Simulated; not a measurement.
# Tuning the hybrid under G0W0: K2RbCoF6 (Fm-3m)

How do the start's gap and the G0W0 gap of K2RbCoF6 (Fm-3m) follow the exact-exchange fraction?

Calculated with an electronic-structure code; G0W0 on a series of starts, plane waves, PAW.

In doubt: one-shot GW on d or f shells is unsure, so the values of those runs are not to be relied on.

## 1. Set-up

It takes space group Fm-3m (No. 225, cubic). Conventional cell: a = 8.955 Å, b = 8.955 Å, c = 8.955 Å, α = 90.00°, β = 90.00°, γ = 90.00°. K has 12 F at 3.19 Å nearest. Nearest to Rb lie 6 F at 2.61 Å. Co has 6 F at 1.87 Å nearest. F has 1 Co at 1.87 Å and 1 Rb at 2.61 Å and 4 K at 3.19 Å nearest. Farther neighbours and most contacts between anions are not listed.

Structure file:

```cif
data_structure
_symmetry_space_group_name_H-M 'P 1'
_symmetry_Int_Tables_number 1
_cell_length_a 6.3320
_cell_length_b 6.3320
_cell_length_c 6.3320
_cell_angle_alpha 60.000
_cell_angle_beta 60.000
_cell_angle_gamma 60.000
_cell_volume 179.51
loop_
_atom_site_label
_atom_site_type_symbol
_atom_site_fract_x
_atom_site_fract_y
_atom_site_fract_z
_atom_site_occupancy
K1 K 0.75000 0.75000 0.75000 1
K2 K 0.25000 0.25000 0.25000 1
Rb3 Rb 0.50000 0.50000 0.50000 1
Co4 Co 0.00000 0.00000 0.00000 1
F5 F 0.79126 0.20874 0.20874 1
F6 F 0.20874 0.20874 0.79126 1
F7 F 0.20874 0.79126 0.79126 1
F8 F 0.20874 0.79126 0.20874 1
F9 F 0.79126 0.20874 0.79126 1
F10 F 0.79126 0.79126 0.20874 1
```

The cell and positions are those that the Materials Project relaxed with its own functionals (PBE, PBE+U or r2SCAN), kept fixed.

## 2. Start PBE

Now the one-shot GW correction: screening in the RPA, then the self-energy of the levels asked for. This step takes PAW set soft_1 files.

This step: G0W0 on PBE, plane waves, PAW; PAW set soft_1.

File input.yaml:

```yaml
crystal:
  lattice:
    - [0.0, 4.4773684629, 4.4773684629]
    - [4.4773684629, 0.0, 4.4773684629]
    - [4.4773684629, 4.4773684629, 0.0]
  atoms:
    - { symbol: K, position: [0.75, 0.75, 0.75] }
    - { symbol: K, position: [0.25, 0.25, 0.25] }
    - { symbol: Rb, position: [0.5, 0.5, 0.5] }
    - { symbol: Co, position: [0.0, 0.0, 0.0] }
    - { symbol: F, position: [0.791258, 0.208742, 0.208742] }
    - { symbol: F, position: [0.208742, 0.208742, 0.791258] }
    - { symbol: F, position: [0.208742, 0.791258, 0.791258] }
    - { symbol: F, position: [0.208742, 0.791258, 0.208742] }
    - { symbol: F, position: [0.791258, 0.208742, 0.791258] }
    - { symbol: F, position: [0.791258, 0.791258, 0.208742] }
kpoints:
  mp_grid: { grid: [2, 2, 2] }
hamiltonian:
  xc: pbe
  pseudopotentials: { kind: paw, paw: { folder: soft_1 } }
scf:
  occupations: { method: fixed }
gw:
  n_empty_bands: 748
  ecut_chi: 150.0
  qp_bands: [v3, c3]
  qp_kpoints: band_edges
  screening: { model: contour_deformation }
```

Run with:

```console
> dft run input.yaml --threads 2 --pin off --max-ram 92160MiB --backend cuda --events-out ev --progress --plain --runs-dir out --devices 1 --max-vram 13GiB
```

Numbers of over 12 decimals in the logs are rounded to 6 here.

The log of the run:

```text
GPUs: using 1 of 1 available (devices: 1).
Engine: dft, x86_64-unknown-linux-gnu
Pseudopotentials: kind: paw
Pseudopotential: K, paw, valence charge 9, recommended cutoff 420 eV (normal), soft_1/K.paw
Pseudopotential: Rb, paw, valence charge 9, recommended cutoff 420 eV (normal), soft_1/Rb.paw
Pseudopotential: Co, paw, valence charge 17, recommended cutoff 420 eV (normal), soft_1/Co.paw
Pseudopotential: F, paw, valence charge 7, recommended cutoff 420 eV (normal), soft_1/F.paw
Functional definition: PBE
  parameter kappa = 0.804
  parameter beta = 0.066725
  exchange = pbe_x(kappa = kappa, mu = beta*pi^2/3)
  correlation = pbe_c(beta = beta)
device memory: the entry about to start is reckoned to put 2.6 GiB on a device that reports 48.2 GiB free (of which the cap on the GPU budget leaves the run 13.0 GiB)
GPU FFT provider: cuFFT
GPU libraries: cuBLAS 13.8.2, cuFFT 12.4.0, cuSOLVER 12.3.4
Crystal: 10 atoms, lattice volume = 179.514 Å³
Basis set: ecut = 420 eV, 3479 PW (Γ)
Bands: 53, of which v1, the nominal top of the filled ones, is band 43 counted from 1 (42 counted from 0)
Symmetry: 48 space group operations
Space group: Fm-3m (ITA 225), of the structure as read, at distance tolerance 5.6e-5 Å
k-points: 3 of 8
Non-local potential: K, projectors of the file, l = 0: 3, l = 1: 2, l = 2: 2
Non-local potential: Rb, projectors of the file, l = 0: 3, l = 1: 2, l = 2: 2
Non-local potential: Co, projectors of the file, l = 0: 3, l = 1: 2, l = 2: 3, l = 3: 1
Non-local potential: F, projectors of the file, l = 0: 2, l = 1: 2, l = 2: 1
PAW form: soft (Blöchl's): semilocal exchange-correlation on the pseudo side does not see the compensation charge
PAW one-centre angular grid: K, 110 points (default); XC on 64 Gauss nodes
PAW one-centre angular grid: Rb, 110 points (default); XC on 64 Gauss nodes
PAW one-centre angular grid: Co, 590 points (default); XC on 64 Gauss nodes
PAW one-centre angular grid: F, 110 points (default); XC on 64 Gauss nodes
Initial density: superposition of atomic densities (chi_scale 0.1, normalization cell, long waves kept (reshape's long-wave potential 0.03 eV rms))
Initial wavefunctions: pseudopotential atomic-orbital guess
GPU buffer pool allocated for 91125 grid points (all kernels)
GPU transforms: local potential and band sums: pruned to the plane-wave sphere, on 45×45×45
Functional: x = pbe(κ = 0.804, μ = 0.219515), c = pbe(β = 0.066725)
SCF iter   1: F=—  HF=-16349.572209 eV  |F-HF|=—  |Δ(HF+E_count)|=         —  Δρ=3.23e-1  dr2=1.49e2  ethr=3.10e-3  ⟨swp⟩=4.0  Hψ=520  notcnv=0  defer=22
preconditioner: auto → Resta (q_TF=auto, 2.413 Å⁻¹)  ε∞=4.2  [insulator: Δε(μ)=0.021 eV  Ē_g=13.176 eV  n_scr=50 (ndim 8)  ℏωp=23.5 eV  f_vac=0.031  ε∞_Penn≈4.2]
SCF iter   2: F=—  HF=-16376.894662 eV  |F-HF|=—  |Δ(HF+E_count)|=    2.73e1  Δρ=5.75e-1  dr2=5.81e2  ethr=3.10e-3  ⟨swp⟩=5.0  Hψ=537  notcnv=0  defer=14  recentre
SCF iter   3: F=—  HF=-16328.824485 eV  |F-HF|=—  |Δ(HF+E_count)|=    4.81e1  Δρ=7.75e-2  dr2=9.70e0  ethr=3.10e-3  ⟨swp⟩=3.0  Hψ=458  notcnv=0  defer=22
SCF iter   4: F=—  HF=-16327.185989 eV  |F-HF|=—  |Δ(HF+E_count)|=    1.64e0  Δρ=3.27e-2  dr2=1.63e0  ethr=3.10e-3  ⟨swp⟩=2.0  Hψ=274  notcnv=0  defer=24
SCF iter   5: F=—  HF=-16326.821908 eV  |F-HF|=—  |Δ(HF+E_count)|=   3.64e-1  Δρ=1.66e-2  dr2=3.61e-1  ethr=1.89e-3  ⟨swp⟩=2.0  Hψ=306  notcnv=0  defer=24
SCF iter   6: F=—  HF=-16326.818850 eV  |F-HF|=—  |Δ(HF+E_count)|=   3.06e-3  Δρ=4.80e-3  dr2=5.05e-2  ethr=4.20e-4  ⟨swp⟩=2.0  Hψ=198  notcnv=0  defer=24
SCF iter   7: F=—  HF=-16326.820441 eV  |F-HF|=—  |Δ(HF+E_count)|=   1.59e-3  Δρ=2.96e-3  dr2=1.81e-2  ethr=5.88e-5  ⟨swp⟩=2.7  Hψ=191  notcnv=0  defer=24
SCF iter   8: F=—  HF=-16326.818288 eV  |F-HF|=—  |Δ(HF+E_count)|=   2.15e-3  Δρ=1.02e-3  dr2=2.66e-3  ethr=2.10e-5  ⟨swp⟩=2.0  Hψ=158  notcnv=0  defer=24
[...]
SCF 1 converged in 13 iterations: F = -16326.817388 eV  dr2 = 4.33e-8
[...]
device memory: the entry about to start is reckoned to put 3.2 GiB on a device that reports 47.8 GiB free (of which the cap on the GPU budget leaves the run 13.0 GiB)
NSCF: frozen V_eff on 3 k-points
[...]
device memory: the entry about to start is reckoned to put 4.3 GiB on a device that reports 47.8 GiB free (of which the cap on the GPU budget leaves the run 13.0 GiB)
NSCF: frozen V_eff on 3 k-points
G₀W₀ screening: q 1/3
[... further progress lines ...]
device memory: the entry about to start is reckoned to put 1.1 GiB on a device that reports 47.7 GiB free (of which the cap on the GPU budget leaves the run 13.0 GiB)
NSCF: frozen V_eff on 1 k-points
device memory: the entry about to start is reckoned to put 1.1 GiB on a device that reports 47.7 GiB free (of which the cap on the GPU budget leaves the run 13.0 GiB)
NSCF: frozen V_eff on 1 k-points
SCF converged after 13 iterations
Free energy (F): -16326.817388 eV
Harris-Foulkes:  -16326.817388 eV  (|F-HF|=2.74e-8)
Internal energy: -16326.817388 eV  (E = F + TS)
E sigma→0 (E₀):  -16326.817388 eV
Fermi energy:    3.875347 eV
--- Per-component energies (eV) ---
  E_band       = -986.709158
  E_kinetic    = 2164.063882
  E_local      = -11191.032128  (includes V_loc(G=0)·N_el)
  E_nonlocal   = 1167.884410
  E_hartree    = 4562.619978
  E_xc         = -950.101768
  E_vxc        = -1172.184480  (∫ρ·V_xc dr)
  E_paw        = -6982.522163  (= ΣΔE_a)
  E_vpaw       = -1080.667634  (= ΣTr[D̂ρ^β])
  E_aug_tail   = 0.004105  (compensation charges beyond the density's cutoff)
  E_ewald      = -5097.733704
  E_smearing   = -0.000000  (= −TS)
  E_closure    = 0.000000  (closes the sum)
  Σ components = -16326.817388   (vs F -16326.817388, Δ=0.00e0)
--- Band table (eV) ---
  k-point 0: bands = [... 39 lower, 1.3343, 3.7889, 3.7889, 3.7889, 5.5000, 5.5000, 7.4958, 10.4743, ... 6 higher]
  k-point 1: bands = [... 39 lower, 1.2689, 3.8220, 3.8415, 3.8415, 5.6531, 5.6531, 9.2916, 9.5115, ... 6 higher]
  k-point 2: bands = [... 39 lower, 1.3262, 3.7612, 3.8753, 3.8753, 5.4413, 5.5086, 9.5673, 10.1020, ... 6 higher]
--- G₀W₀: contour deformation, 7 samples at zero and on the imaginary axis and 2 off it, 8 q-points, 748 empty bands' worth ---
  eigenvalues of the whole cell's RPA ε∞ on this k-mesh (on a slab, of 1 + 4πα/V) = 2.1788, 2.1788, 2.1788; static W/v taken at q = 0 is 0.458978
  bands read: the sum over 791 bands ends inside a degenerate multiplet in 2 slots, whose members it reads at an even weight; the widest, k=0: bands 791 to 793 (counted from 1) at 1/3 each
  gw.qp_kpoints: band_edges: 3 of 3 stored k-points solved, in 1 pass; an edge of the gap read off the rows below is read off those points alone
  `?` marks the rows in doubt; gw_qp.tsv's column doubts and the gw_qp event give each row's grounds
    ik  band        ε_KS         Σx   Σc(E_QP)       V_xc       Z   E_QP_lin       E_QP  E_QP is
     0    41      3.7889   -41.8966     8.1141   -32.7000  0.6959     2.6519     2.7064  root
     0    42      3.7889   -41.8966     8.1141   -32.7000  0.6959     2.6519     2.7064  root
     0    43      3.7889   -41.8966     8.1141   -32.7000  0.6959     2.6519     2.7064  root
     0    44      5.5000   -23.7460    -6.2495   -32.3793  0.7233     7.9871     7.8837  root ?
     0    45      5.5000   -23.7460    -6.2495   -32.3793  0.7233     7.9871     7.8837  root ?
     0    46      7.4958    -4.6329    -3.1493    -8.6768  0.8720     8.3975     8.3904  root
     1    41      3.8220   -42.0231     8.1153   -32.8235  0.6967     2.6859     2.7378  root
     1    42      3.8415   -42.1306     8.1253   -32.9174  0.6971     2.7028     2.7536  root
     1    43      3.8415   -42.1306     8.1253   -32.9174  0.6971     2.7028     2.7536  root
     1    44      5.6531   -24.1946    -6.1657   -32.7318  0.7210     8.1300     8.0246  root ?
     1    45      5.6531   -24.1946    -6.1657   -32.7318  0.7210     8.1300     8.0246  root ?
     1    46      9.2916    -6.0596    -3.0713   -10.1971  0.8574    10.3703    10.3578  root
     2    41      3.7612   -41.7606     8.1098   -32.5764  0.6951     2.6308     2.6868  root
     2    42      3.8753   -42.2564     8.1250   -33.0412  0.6979     2.7366     2.7852  root
     2    43      3.8753   -42.2564     8.1250   -33.0412  0.6979     2.7366     2.7852  root
     2    44      5.4413   -23.3399    -6.2383   -31.9380  0.7260     7.9002     7.8011  root
     2    45      5.5086   -23.8277    -6.2598   -32.4750  0.7228     8.0002     7.8961  root ?
     2    46      9.5673    -5.9655    -3.0440   -10.1705  0.8587    10.7426    10.7283  root
```

Elapsed: 10 s, on 1 × NVIDIA H100 80GB HBM3 (shared by 6 runs) with 2 threads of AMD EPYC 7R13 (Zen 3), shared host; peak memory 1.6 GiB; 13 s of CPU time.

Reading the cycles: dr2 is the Hartree energy of the density residual (eV), the measure of convergence; HF is the Harris–Foulkes estimate of the energy, which meets the free energy F at convergence.

This step gave:

| Item | Value |
| --- | --- |
| bands summed | 791 |
| RPA ε∞ on this mesh (eigenvalues) | 2.179, 2.179, 2.179 |
| plane waves in the screening matrix | 725 |
| q-points in the mesh | 8 |
| G0W0 gap on the mesh | 5.016 eV |
| k of the valence top | 0, -0.5, -0.5 |
| k of the conduction bottom | 0, -0.5, -0.5 |
| starting gap on the mesh | 1.566 eV |
| Z at the valence top | 0.6979 |
| Z at the conduction bottom | 0.7260 |
| least direct G0W0 gap on the computed points | 5.016 eV |

The gap on the mesh goes from 1.57 eV to 5.02 eV, a correction of +3.45 eV. Between the two edge states, bare exchange in place of the xc potential would open the gap by 17.81 eV, and correlation takes back 14.36 eV.

## 3. Start PBE with 10 % screened exact exchange

The share of exact exchange in the start is moved, to follow start and result together. These starts are built on PBE, whatever the semilocal base run was.

This step: G0W0 on PBE with a share 0.1 of screened exact exchange (omega 0.2078 1/A), plane waves, PAW; PAW set soft_1.

Edit input.yaml of step 2 so:

```diff
@@ -19,3 +19,6 @@
 hamiltonian:
-  xc: pbe
+  xc:
+    exchange: pbe
+    correlation: pbe
+    exx: { coeff: 0.1, omega: 0.2078 }
   pseudopotentials: { kind: paw, paw: { folder: soft_1 } }
```

The log of the run:

```text
GPUs: using 1 of 1 available (devices: 1).
[...]
davidson cushion auto → on  (no smearing: the cushion is to keep the highest requested band from converging to the state above it; pin scf.eigensolver.cushion to override)
[...]
GPU FFT provider: cuFFT
GPU libraries: cuBLAS 13.8.2, cuFFT 12.4.0, cuSOLVER 12.3.4
Crystal: 10 atoms, lattice volume = 179.514 Å³
Basis set: ecut = 420 eV, 3479 PW (Γ)
Bands: 53, of which v1, the nominal top of the filled ones, is band 43 counted from 1 (42 counted from 0)
Symmetry: 48 space group operations
[...]
k-points: 3 of 8
[...]
GPU buffer pool allocated for 91125 grid points (all kernels)
[...]
SCF iter   1: F=—  HF=-16349.334414 eV  |F-HF|=—  |Δ(HF+E_count)|=         —  Δρ=3.22e-1  dr2=1.48e2  ethr=1.00e-1  ⟨swp⟩=8.0  Hψ=545  notcnv=0
[...]
0    41      2.6015   -41.8365     7.5853   -33.4877  0.7303     1.8269     1.8380  root
     0    42      2.6015   -41.8365     7.5853   -33.4877  0.7303     1.8269     1.8380  root
     0    43      2.6015   -41.8365     7.5853   -33.4877  0.7303     1.8269     1.8380  root
     0    44      5.8230   -23.3210    -6.2004   -31.7596  0.7472     8.1396     8.0613  root
     0    45      5.8230   -23.3210    -6.2004   -31.7596  0.7472     8.1396     8.0613  root
     0    46      7.6655    -4.5225    -3.0193    -8.4184  0.8853     8.5473     8.5421  root
     1    41      2.6360   -41.9222     7.5832   -33.5760  0.7308     1.8620     1.8730  root
     1    42      2.6568   -41.9979     7.5886   -33.6437  0.7311     1.8802     1.8912  root
[...]
2    43      2.6938   -42.0891     7.5859   -33.7368  0.7316     1.9166     1.9275  root
     2    44      5.7615   -22.8923    -6.1807   -31.2840  0.7500     8.0473     7.9725  root
     2    45      5.8324   -23.4086    -6.2122   -31.8631  0.7466     8.1536     8.0747  root
     2    46      9.7547    -5.7366    -2.9108    -9.7690  0.8745    10.8864    10.8763  root
[key lines of the parts left out:]
Free energy (F): -16327.566386 eV
Fermi energy:    2.693806 eV
```

The job ended after 39 s (1 × NVIDIA H100 80GB HBM3 (shared by 6 runs) with 2 threads; peak memory 1.7 GiB).

This step gave:

```
bands summed                                 : 791
RPA ε∞ on this mesh (eigenvalues)            : 2.043, 2.043, 2.043
plane waves in the screening matrix          : 725
q-points in the mesh                         : 8
G0W0 gap on the mesh                         : 6.045 eV
k of the valence top                         : 0, -0.5, -0.5
k of the conduction bottom                   : 0, -0.5, -0.5
starting gap on the mesh                     : 3.068 eV
Z at the valence top                         : 0.7316
Z at the conduction bottom                   : 0.7500
least direct G0W0 gap on the computed points : 6.045 eV
```

Against the run with 2×2×2 mesh, 748 empty bands, screening to 150 eV, PAW set soft_1 files on PBE, the gap moves by +1.03 eV, while the start moved by +1.50 eV.

## 4. Start PBE with 30 % screened exact exchange

This step: G0W0 on PBE with a share 0.3 of screened exact exchange (omega 0.2078 1/A), plane waves, PAW; PAW set soft_1.

Edit input.yaml of step 3 so:

```diff
@@ -22,3 +22,3 @@
     correlation: pbe
-    exx: { coeff: 0.1, omega: 0.2078 }
+    exx: { coeff: 0.3, omega: 0.2078 }
   pseudopotentials: { kind: paw, paw: { folder: soft_1 } }
```

The log of the run:

```text
GPUs: using 1 of 1 available (devices: 1).
[...]
GPU FFT provider: cuFFT
GPU libraries: cuBLAS 13.8.2, cuFFT 12.4.0, cuSOLVER 12.3.4
Crystal: 10 atoms, lattice volume = 179.514 Å³
Basis set: ecut = 420 eV, 3479 PW (Γ)
Bands: 53, of which v1, the nominal top of the filled ones, is band 43 counted from 1 (42 counted from 0)
Symmetry: 48 space group operations
[...]
k-points: 3 of 8
[...]
1    41      0.2635   -40.8463     6.5359   -34.3348  0.7793     0.2879     0.2879  root
     1    42      0.2897   -40.8771     6.5339   -34.3631  0.7796     0.3097     0.3097  root
[...]
2    43      0.3368   -40.9095     6.5245   -34.4007  0.7801     0.3526     0.3526  root
     2    44      6.5223   -21.9497    -6.0165   -29.7026  0.7867     8.2900     8.2586  root
     2    45      6.6021   -22.5434    -6.0693   -30.3841  0.7830     8.4070     8.3735  root
     2    46     10.1300    -5.3300    -2.6775    -9.0134  0.8987    11.1408    11.1360  root
[key lines of the parts left out:]
Free energy (F): -16329.508655 eV
Fermi energy:    0.336846 eV
```

Wall time 44 s (1 × NVIDIA H100 80GB HBM3 (shared by 6 runs) with 2 threads); peak memory 1.7 GiB.

Numbers from this step:

| Quantity | Value |
| --- | --- |
| bands summed | 791 |
| RPA ε∞ on this mesh (eigenvalues) | 1.844, 1.844, 1.844 |
| plane waves in the screening matrix | 725 |
| G0W0 gap on the mesh | 7.906 eV |
| k of the valence top | 0, -0.5, -0.5 |
| k of the conduction bottom | 0, -0.5, -0.5 |
| starting gap on the mesh | 6.185 eV |
| least direct G0W0 gap on the computed points | 7.906 eV |

Against the run with 2×2×2 mesh, 748 empty bands, screening to 150 eV, PAW set soft_1 files on PBE with 10 % screened exact exchange, the gap moves by +1.86 eV, while the start moved by +3.12 eV.

## 5. Start PBE with 35 % screened exact exchange

This step: G0W0 on PBE with a share 0.35 of screened exact exchange (omega 0.2078 1/A), plane waves, PAW; PAW set soft_1.

Edit input.yaml of step 4 so:

```diff
@@ -22,3 +22,3 @@
     correlation: pbe
-    exx: { coeff: 0.3, omega: 0.2078 }
+    exx: { coeff: 0.35, omega: 0.2078 }
   pseudopotentials: { kind: paw, paw: { folder: soft_1 } }
```

The log of the run:

```text
GPUs: using 1 of 1 available (devices: 1).
[...]
GPU FFT provider: cuFFT
GPU libraries: cuBLAS 13.8.2, cuFFT 12.4.0, cuSOLVER 12.3.4
Crystal: 10 atoms, lattice volume = 179.514 Å³
Basis set: ecut = 420 eV, 3479 PW (Γ)
Bands: 53, of which v1, the nominal top of the filled ones, is band 43 counted from 1 (42 counted from 0)
Symmetry: 48 space group operations
[...]
k-points: 3 of 8
[...]
1    41     -0.3124   -40.3536     6.2575   -34.3169  0.7904    -0.0920    -0.0916  root
     1    42     -0.2843   -40.3778     6.2548   -34.3390  0.7906    -0.0687    -0.0682  root
[...]
2    43     -0.2341   -40.4016     6.2453   -34.3678  0.7911    -0.0230    -0.0226  root
     2    44      6.7398   -21.7038    -5.9609   -29.2476  0.7949     8.3466     8.3227  root
     2    45      6.8225   -22.3242    -6.0198   -29.9619  0.7911     8.4660     8.4403  root
     2    46     10.2242    -5.2376    -2.6247    -8.8331  0.9037    11.1990    11.1949  root
[key lines of the parts left out:]
Free energy (F): -16330.082513 eV
Fermi energy:    -0.234112 eV
```

Run time: 44 s. Hardware: 1 × NVIDIA H100 80GB HBM3 (shared by 6 runs) with 2 threads; peak memory 1.7 GiB.

Numbers from this step:

```
bands summed                                 : 791
RPA ε∞ on this mesh (eigenvalues)            : 1.805, 1.805, 1.805
plane waves in the screening matrix          : 725
G0W0 gap on the mesh                         : 8.345 eV
k of the valence top                         : 0, -0.5, -0.5
k of the conduction bottom                   : 0, -0.5, -0.5
starting gap on the mesh                     : 6.974 eV
least direct G0W0 gap on the computed points : 8.345 eV
```

Against the run with 2×2×2 mesh, 748 empty bands, screening to 150 eV, PAW set soft_1 files on PBE with 30 % screened exact exchange, the gap moves by +0.44 eV, while the start moved by +0.79 eV.

(Part 1 of 2 ends here.)

[Paths, hosts, dates, memory and timing lines, banners, echoed tables and standing remarks are left out of the program output.]

[Logs are printed without paths, hosts, clocks, repeated set-up lines and the standing remarks that a program may print on its own settings, such as how far it seeks lower states.]

[Runs of the session that timed out or met a known fault of the program may be left out.]

[Cells called generated may have been cut or substituted from an entry of the Crystallography Open Database or the Materials Project.]

[Hosts, paths, dates, database ids (printed as entryN), source tags and the programs' standing remarks are cut or masked in the printed files.]
